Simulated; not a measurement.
In doubt: masses and optical values from hybrid runs of this build are listed as unsure (in some of the runs), which bears on the screening that GW takes from such a start.

ZrO2 (P4_2/nmc), computed twice by G0W0.

Symmetry: P4_2/nmc, No. 137, tetragonal system. Conventional cell: a = 3.596 Å, b = 3.596 Å, c = 5.177 Å, α = 90.00°, β = 90.00°, γ = 90.00°. Nearest to Zr lie 8 O at 2.08 to 2.37 Å. O has 4 Zr at 2.08 to 2.37 Å nearest. Farther neighbours and most contacts between anions are not listed.

```xyz
6
Lattice="3.5961 0.0000 0.0000 0.0000 3.5961 0.0000 0.0000 0.0000 5.1770" Properties=species:S:1:pos:R:3 pbc="T T T"
Zr    0.0000    0.0000    0.0000
Zr    1.7980    1.7980    2.5885
O     0.0000    1.7980    1.0509
O     0.0000    1.7980    3.6394
O     1.7980    0.0000    1.5376
O     1.7980    0.0000    4.1261
```

The cell and positions come from the Crystallography Open Database and are kept as given unless a step says otherwise. This is not the form that ZrO2 usually takes at ambient conditions.

The first (start Hartree-Fock, 4×4×4 mesh, 279 empty bands, screening to 150 eV, PAW set soft_1 files; 1 × NVIDIA H100 80GB HBM3 (shared by 3 runs) with 4 threads of AMD EPYC 7R13 (Zen 3), shared host) gave, on its mesh: starting gap 14.64 eV, G0W0 gap 7.99 eV, RPA ε∞ (mean) 2.38, 44 s.

The second gave: starting gap 4.93 eV, G0W0 gap 5.53 eV, RPA ε∞ (mean) 4.68, 18 s.

Q: What was changed in the input? Choose among start, files, mesh, bands and cutoff, frequency model or another key.

Changed: start from Hartree-Fock to PBE+U(Zr-d,4). A jump of this size in the start, with ε∞ moving the other way, marks another functional. Other changes could give like numbers; this is the one that was made.

Limits: not at the basis limit; no spin-orbit coupling; coarse k mesh.

[Paths, hosts, dates, memory and timing lines, banners, echoed tables and standing remarks are left out of the program output.]

[Logs are printed without paths, hosts, clocks, repeated set-up lines and the standing remarks that a program may print on its own settings, such as how far it seeks lower states.]

[Runs of the session that timed out or met a known fault of the program may be left out.]

[Cells called generated may have been cut or substituted from an entry of the Crystallography Open Database or the Materials Project.]

[Hosts, paths, dates, database ids (printed as entryN), source tags and the programs' standing remarks are cut or masked in the printed files.]
